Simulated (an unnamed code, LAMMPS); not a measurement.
# Hybrid functionals on glassy 71GeO2-14Al2O3-14SrO (mol %) (66 atoms)

Wanted: a ladder of functionals for glassy 71GeO2-14Al2O3-14SrO (mol %) (66 atoms) at one geometry.

Method: Kohn-Sham DFT, PBE, PAW (set soft_2), plane waves, in the unnamed code.

This is a report of a sequence of runs, with most program output left out.

## Step 1: The starting structure

The cell holds 66 atoms: 15 Ge, 6 Al, 3 Sr and 42 O. Its edges and angles: a = 9.866 Å, b = 9.866 Å, c = 9.866 Å, α = 90.0°, β = 90.0°, γ = 90.0°. 66 atoms (15 Ge, 6 Al, 3 Sr, 42 O) placed at random at 3.73 g/cm³, melted at 4000 K for 10 ps at fixed volume with the Morse and Coulomb pair potential with partial charges (Pedone, Malavasi, Menziani, Cormack and Segre, J. Phys. Chem. B 110, 11780 (2006)). Quenched from 4000 K to 300 K at 20 K/ps and fixed volume, held 10 ps at zero pressure.

Limits known from the start: The quench rate of 20 K/ps is many orders above laboratory rates, so the cell is likely richer in defects and strain than a real sample. The starting topology of bonds comes from the classical model, and needn't be the one that DFT or experiment would give. Only the Γ point is sampled, in a cell whose shortest periodic width is 10 Å.

## Step 2: Making the structure

A classical potential makes the cell, at a small fraction of what the same run would cost in DFT.

This step: classical MD, Morse and Coulomb pair potential with partial charges (Pedone, Malavasi, Menziani, Cormack and Segre, J. Phys. Chem. B 110, 11780 (2006)) (LAMMPS 22 Jul 2025 - Update 4).

in.lmp reads:

```
# melt-quench of Ge15Al6Sr3O42
units metal
atom_style charge
boundary p p p
region box block 0 9.9127 0 9.9127 0 9.9127
create_box 4 box
mass 1 72.6300   # Ge
mass 2 26.9815   # Al
mass 3 87.6200   # Sr
mass 4 15.9990   # O
create_atoms 1 random 15 566014 NULL overlap 1.5 maxtry 2000
create_atoms 2 random 6 566021 NULL overlap 1.5 maxtry 2000
create_atoms 3 random 3 566028 NULL overlap 1.5 maxtry 2000
create_atoms 4 random 42 566035 NULL overlap 1.5 maxtry 2000
pair_style hybrid/overlay pedone 5.5 coul/long 8.0
pair_coeff * * coul/long
pair_coeff 1 4 pedone 0.158118 2.294230 2.261313 5   # Ge-O
pair_coeff 2 4 pedone 0.361581 1.900442 2.164818 0.9   # Al-O
pair_coeff 3 4 pedone 0.019623 1.886000 3.328330 3   # Sr-O
pair_coeff 4 4 pedone 0.042395 1.379316 3.618701 22   # O-O
set type 1 charge 2.4
set type 2 charge 1.8
set type 3 charge 1.2
set type 4 charge -1.2
kspace_style pppm 1.0e-4
neigh_modify delay 0 every 1 check yes
thermo_style custom step time temp pe press density
thermo_modify norm yes
timestep 0.002
thermo 100
min_style cg
minimize 1e-4 1e-4 200 2000
reset_timestep 0
velocity all create 4000 566015 mom yes dist gaussian
# [... 11 lines left out ...]
fix md all nvt temp 4000 300 0.2
run 92500 post no
unfix md
thermo 1666
fix md all npt temp 300 300 0.2 iso 0 0 2
run 5000 post no
unfix md
write_dump all custom glass.dump id type xs ys zs modify sort id
```

Started as:

```
lmp -in in.lmp -log none -nocite
```

## Step 3: Plane-wave single point

The first run fixes the reference, at a cutoff of 420 eV.

input.yaml reads:

```yaml
crystal:
  lattice:
    - [9.86601, 0.0, 0.0]
    - [0.0, 9.86601, 0.0]
    - [0.0, 0.0, 9.86601]
  atoms:
    - { symbol: Ge, position: [0.76201, 0.53848, 0.52391] }
    - { symbol: Ge, position: [0.06166, 0.76319, 0.74876] }
    - { symbol: Ge, position: [0.80675, 0.84231, 0.40088] }
    - { symbol: Ge, position: [0.90669, 0.04179, 0.66083] }
    - { symbol: Ge, position: [0.73877, 0.11337, 0.22505] }
    - { symbol: Ge, position: [0.9591, 0.53753, 0.02632] }
    - { symbol: Ge, position: [0.37855, 0.06355, 0.53354] }
    - { symbol: Ge, position: [0.36784, 0.60498, 0.9279] }
[... 54 atom lines left out ...]
    - { symbol: O, position: [0.00212, 0.41189, 0.14144] }
    - { symbol: O, position: [0.8137, 0.95332, 0.53497] }
    - { symbol: O, position: [0.22685, 0.8431, 0.19096] }
    - { symbol: O, position: [0.41986, 0.39219, 0.24634] }
kpoints:
  mp_grid: { grid: [1, 1, 1] }
hamiltonian:
  xc: pbe
scf:
  occupations: { method: fixed }
output:
  forces: true
  stress: true
  populations: true
  dos:
    method: { smearing: { sigma: 0.08 } }
    de: 0.1
    projected: { site_lists: { Al: [Al], Ge: [Ge], O: [O], Sr: [Sr] } }
  eigenvalues: true
  write_density: true
  write_potential: true
  volumetric_format: npy
```

Started as:

```
dft run input.yaml --threads 4 --pin off --max-ram 8192MiB --backend cpu --events-out ev --progress --plain --runs-dir out
```

Elapsed: 4 s, on 4 threads of AMD EPYC 9R45, shared host; peak memory 1.3 GiB.

The run gave:

```
free energy                                      : -102133.3873 eV
free energy per atom                             : -1547.4756 eV/atom
SCF cycles                                       : 9
pressure                                         : 6.855 GPa
r.m.s. force component                           : 1.228 eV/Å
longest force                                    : 3.839 eV/Å
Fermi energy                                     : 5.403 eV
gap (highest filled to lowest empty level) : 1.396 eV
spilling of the projection                       : 0.006283
```

The r.m.s. force component of 1.2 eV/Å and the pressure of 6.9 GPa set the scale for the differences below.

## Step 4: Functional HSE06

HSE06 mixes in a quarter of exact exchange at short range, which counters self-interaction, at a higher cost.

This step: Kohn-Sham DFT, HSE06, PAW (set soft_2), plane waves (unnamed code).

input.yaml: that of step 3 with these lines changed.

```diff
@@ -10,3 +10,3 @@
 hamiltonian:
-  xc: pbe
+  xc: hse06
 scf:
@@ -22,4 +22 @@
   eigenvalues: true
-  write_density: true
-  write_potential: true
-  volumetric_format: npy
```

Run time: 64 s. Hardware: 4 threads; peak memory 2.7 GiB.

The program notes that the exchange threshold is loose for the stress and the SCF threshold is loose for the stress.

Forces differ from the reference by 199 meV/Å r.m.s., 16 % of their size; the pressure by -5.4 GPa and the gap by +1.7 eV. It took 64 s and 20 cycles; the reference's time can't be set against it, since the two runs asked for unlike analyses.

The run gave:

```yaml
free_energy: -102152.1035 eV
free_energy_per_atom: -1547.7591 eV/atom
scf_cycles: 20
pressure: 1.461 GPa
r_m_s_force_component: 1.167 eV/Å
longest_force: 3.742 eV/Å
fermi_energy: 4.258 eV
spacing_of_highest_filled_and_lowest_empty_level: 3.061 eV
spilling_of_the_projection: 0.006381
```

Length of the force by element:

| element | coordination | atoms | mean length of the force (eV/Å) | spread | least | most |
| --- | --- | --- | --- | --- | --- | --- |
| Al | all | 6 | 2.15 | 0.592 | 1.40 | 2.95 |
| Ge | all | 15 | 2.27 | 0.769 | 1.04 | 3.74 |
| O | all | 42 | 1.69 | 0.854 | 0.249 | 3.63 |
| Sr | all | 3 | 0.830 | 0.444 | 0.261 | 1.34 |

Löwdin charges by element (they lack the spilled electrons, 0.049 e an atom on average):

```
element  coordination  atoms  mean charge (e)  spread   least    most
     Al           all      6             1.38  0.0414    1.33    1.44
     Ge           all     15             1.69  0.0371    1.63    1.75
      O           all     42           -0.855  0.0471  -0.988  -0.793
     Sr           all      3             1.85  0.0115    1.83    1.86
```

States in the cell by windows of 1 eV, zero at the Fermi level; the larger projections on atomic orbitals stand beside the total:

| from (eV) | to (eV) | total | O p | Ge p |
| --- | --- | --- | --- | --- |
| -10 | -9 | 9.6 | 6.1 | 0.6 |
| -9 | -8 | 8.5 | 5.8 | 0.8 |
| -8 | -7 | 14.2 | 10.5 | 1.9 |
| -7 | -6 | 26.9 | 20.6 | 4.3 |
| -6 | -5 | 20.6 | 16.7 | 1.9 |
| -5 | -4 | 35.2 | 30.7 | 2.0 |
| -4 | -3 | 45.3 | 42.0 | 1.0 |
| -3 | -2 | 50.5 | 48.2 | 0.6 |
| -2 | -1 | 26.1 | 25.1 | 0.2 |
| -1 | 0 | 4.5 | 4.3 | 0.1 |
| 0 | 1 | 0.6 | 0.6 | 0.0 |
| 1 | 2 | 0.0 | 0.0 | 0.0 |
| 2 | 3 | 0.6 | 0.0 | 0.0 |
| 3 | 4 | 1.4 | 0.1 | 0.0 |
| 4 | 5 | 3.2 | 0.5 | 0.5 |

The curve was stored every 0.10 eV, coarse against its broadening of 0.08 eV, so these counts are rough.

With fixed occupations the program's Fermi level is the highest filled level; weight inside the gap is the broadening of levels at its edges.

Between -26 and -10 eV lie 114 more states.

The stored curve holds about 356 of the 510 electrons; the rest, give or take the few that broadening carries across the Fermi level, lie in deeper levels below its range.

The levels nearest the highest filled one (over half full), pooled over k-points and spins:

| level less the highest filled one (eV) | occupation |
| --- | --- |
| -1.44 | 2 |
| -1.38 | 2 |
| -1.35 | 2 |
| -0.961 | 2 |
| -0.232 | 2 |
| 0 | 2 |
| 3.06 | 0 |
| 4.69 | 0 |
| 5.01 | 0 |
| 5.26 | 0 |
| 5.48 | 0 |
| 5.61 | 0 |

## Step 5: Functional r2SCAN (500 eV)

The meta-GGA r2SCAN uses the kinetic energy density as well as the density and its gradient. Besides, the cutoff goes from 420 to 500 eV.

This step: Kohn-Sham DFT, r2SCAN, PAW (set soft_2), plane waves (unnamed code).

input.yaml: that of step 4 with these lines changed.

```diff
@@ -10,3 +10,3 @@
 hamiltonian:
-  xc: hse06
+  xc: r2scan
 scf:
```

The job ended after 10 s (4 threads; peak memory 2.5 GiB; 40 s of CPU time).

Forces differ from the reference by 163 meV/Å r.m.s., 13 % of their size; the pressure by -5.3 GPa and the gap by +0.54 eV. It took 10 s and 10 cycles; the reference's time can't be set against it, since the two runs asked for unlike analyses.

## Step 6: Functional LDA

LDA has no gradient correction and tends to overbind.

This step: Kohn-Sham DFT, LDA, PAW (set soft_2), plane waves (unnamed code).

input.yaml: that of step 5 with these lines changed.

```diff
@@ -10,3 +10,3 @@
 hamiltonian:
-  xc: r2scan
+  xc: lda
 scf:
```

The job ended after 3.7 s (4 threads; peak memory 1.2 GiB).

Forces differ from the reference by 198 meV/Å r.m.s., 16 % of their size; the pressure by -8.0 GPa and the gap by -0.11 eV.

## Step 7: Functional PBE0

PBE0 mixes in a quarter of exact exchange at all ranges.

This step: Kohn-Sham DFT, PBE0, PAW (set soft_2), plane waves (unnamed code).

input.yaml: that of step 6 with these lines changed.

```diff
@@ -10,3 +10,3 @@
 hamiltonian:
-  xc: lda
+  xc: pbe0
 scf:
```

Wall time 63 s (4 threads); peak memory 2.7 GiB; 3.9 min of CPU time.

Forces differ from the reference by 199 meV/Å r.m.s., 16 % of their size; the pressure by -5.5 GPa and the gap by +2.4 eV. It took 63 s and 20 cycles; the reference's time can't be set against it, since the two runs asked for unlike analyses.

## Step 8: Functional PBEsol

PBEsol restores the gradient expansion of exchange for slowly varying densities and usually gives shorter bonds in solids than PBE.

This step: Kohn-Sham DFT, PBEsol, PAW (set soft_2), plane waves (unnamed code).

input.yaml: that of step 7 with these lines changed.

```diff
@@ -10,3 +10,3 @@
 hamiltonian:
-  xc: pbe0
+  xc: pbesol
 scf:
```

Run time: 4.1 s. Hardware: 4 threads; peak memory 1.3 GiB; 15 s of CPU time.

Forces differ from the reference by 94 meV/Å r.m.s., 7.7 % of their size; the pressure by -3.8 GPa and the gap by -0.043 eV.

## Step 9: Functional B3LYP

B3LYP mixes in a fifth of exact exchange at all ranges, with LYP correlation.

This step: Kohn-Sham DFT, B3LYP, PAW (set soft_2), plane waves (unnamed code).

input.yaml: that of step 8 with these lines changed.

```diff
@@ -10,3 +10,3 @@
 hamiltonian:
-  xc: pbesol
+  xc: b3lyp
 scf:
```

It took 55 s on 4 threads; peak memory 2.8 GiB.

Forces differ from the reference by 146 meV/Å r.m.s., 12 % of their size; the pressure by -2.8 GPa and the gap by +1.9 eV. It took 55 s and 18 cycles; the reference's time can't be set against it, since the two runs asked for unlike analyses.

## Step 10: Another try, on a changed input

The input is spoilt on purpose; the run shows how that looks.

This step: Kohn-Sham DFT, PBE, PAW (set soft_2), localised support functions (low) (unnamed code).

input.yaml, the sections that differ from step 9:

```yaml
hamiltonian:
  xc: pbe
scf:
  occupations: { method: tetrahedron }
  eigensolver: { kind: { support_functions: { accuracy: low } } }
  max_iter: 100
output:
  forces: true
# crystal, kpoints: as in step 9
```

The job ended after 0.02 s (4 threads; peak memory 0.046 GiB).

The run ended with an error.

The program's message: “Error: scf.eigensolver.kind.support_functions with scf.occupations.method: tetrahedron|tetrahedron_uncorrected — tetrahedra are not implemented on support functions; set another scf.occupations.method …”

The fault in the input: tetrahedra on support functions (support_functions.accuracy = "low" and scf.occupations.method = "tetrahedron"). The fix is to go back to the occupations of the reference.

## Step 11: The ladder side by side

Each row is set against the plane-wave reference (Kohn-Sham DFT, PBE, PAW (set soft_2), plane waves; r.m.s. force component 1.23 eV/Å). Times are for 4 threads of AMD EPYC 9R45, shared host. The reference's time includes grids, which some other runs skip.

```csv
run,"Δ force, r.m.s. (meV/Å)",share of r.m.s. force (%),Δ pressure (GPa),Δ gap (eV),cycles,time,host memory (GiB)
reference,-,-,-,-,9,4 s,1.3
functional HSE06,199,16.2,-5.39,1.67,20,64 s,2.7
functional r2SCAN (500 eV),163,13.2,-5.30,0.536,10,10 s,2.5
functional LDA,198,16.1,-8.01,-0.105,11,3.7 s,1.2
functional PBE0,199,16.2,-5.46,2.43,20,63 s,2.7
functional PBEsol,94.2,7.67,-3.75,-0.0427,11,4.1 s,1.3
functional B3LYP,146,11.9,-2.82,1.94,18,55 s,2.8
```

## Step 12: What the reference run shows

The comparisons rest on this run, so its electronic structure is set out here.

Length of the force by element:

| element | coordination | atoms | mean length of the force (eV/Å) | spread | least | most |
| --- | --- | --- | --- | --- | --- | --- |
| Al | all | 6 | 2.04 | 0.567 | 1.35 | 2.85 |
| Ge | all | 15 | 2.19 | 0.742 | 0.847 | 3.60 |
| O | all | 42 | 1.93 | 0.877 | 0.417 | 3.84 |
| Sr | all | 3 | 0.791 | 0.412 | 0.266 | 1.27 |

Löwdin charges by element (they lack the spilled electrons, 0.049 e an atom on average):

```
element  coordination  atoms  mean charge (e)  spread   least    most
     Al           all      6             1.32  0.0431    1.27    1.38
     Ge           all     15             1.60   0.038    1.54    1.67
      O           all     42           -0.815  0.0466  -0.935  -0.750
     Sr           all      3             1.83  0.0131    1.82    1.85
```

Density of states as counts of states in windows of 1 eV (from the Fermi level), total and the larger projections:

```
from (eV)  to (eV)  total   O p  Ge p  Ge s   O s  Sr p
      -18      -17   24.7   0.1   2.6   0.2  15.9   4.4
      -17      -16   12.4   0.1   0.1   0.0   2.6   9.1
      -16      -15    6.3   0.1   0.3   0.1   2.0   3.8
      -15      -12    0.0   0.0   0.0   0.0   0.0   0.0
      -12      -11    2.0   1.2   0.1   0.6   0.1   0.0
      -11      -10    5.9   3.4   0.2   1.8   0.3   0.0
      -10       -9    8.2   5.0   0.5   1.9   0.6   0.0
       -9       -8    9.5   6.1   0.8   1.6   0.6   0.0
       -8       -7   10.1   7.2   1.1   0.6   0.4   0.0
       -7       -6   28.0  21.1   4.8   0.3   0.4   0.0
       -6       -5   19.2  15.0   2.1   0.2   0.5   0.0
       -5       -4   31.3  26.3   2.1   0.2   1.0   0.0
       -4       -3   44.6  40.6   1.5   0.1   0.8   0.0
       -3       -2   52.0  49.2   0.8   0.1   0.5   0.0
       -2       -1   35.4  34.0   0.3   0.0   0.2   0.0
       -1        0    4.8   4.6   0.1   0.0   0.0   0.0
        0        1    1.1   1.1   0.0   0.0   0.0   0.0
        1        2    2.0   0.2   0.1   0.7   0.5   0.0
        2        3    1.8   0.4   0.3   0.7   0.3   0.0
        3        4   11.0   2.1   1.5   3.6   1.7   0.0
        4        5   13.6   1.7   2.0   1.9   1.1   0.0
```

The curve was stored every 0.10 eV, coarse against its broadening of 0.08 eV, so these counts are rough.

With fixed occupations the program's Fermi level is the highest filled level; weight inside the gap is the broadening of levels at its edges.

Between -26 and -18 eV lie 209 more states.

The levels nearest the highest filled one (over half full), pooled over k-points and spins:

```csv
level less the highest filled one (eV),occupation
-1.33,2
-1.31,2
-1.26,2
-0.901,2
-0.272,2
0,2
1.40,0
2.92,0
3.21,0
3.47,0
3.67,0
3.78,0
```

(Continued in part 2 of 2.)

[Logs are printed without paths, hosts, clocks, repeated set-up lines and the standing remarks that a program may print on its own settings, such as how far it seeks lower states.]

[Hosts, paths, dates, database ids (printed as entryN), source tags and the programs' standing remarks are cut or masked in the printed files.]
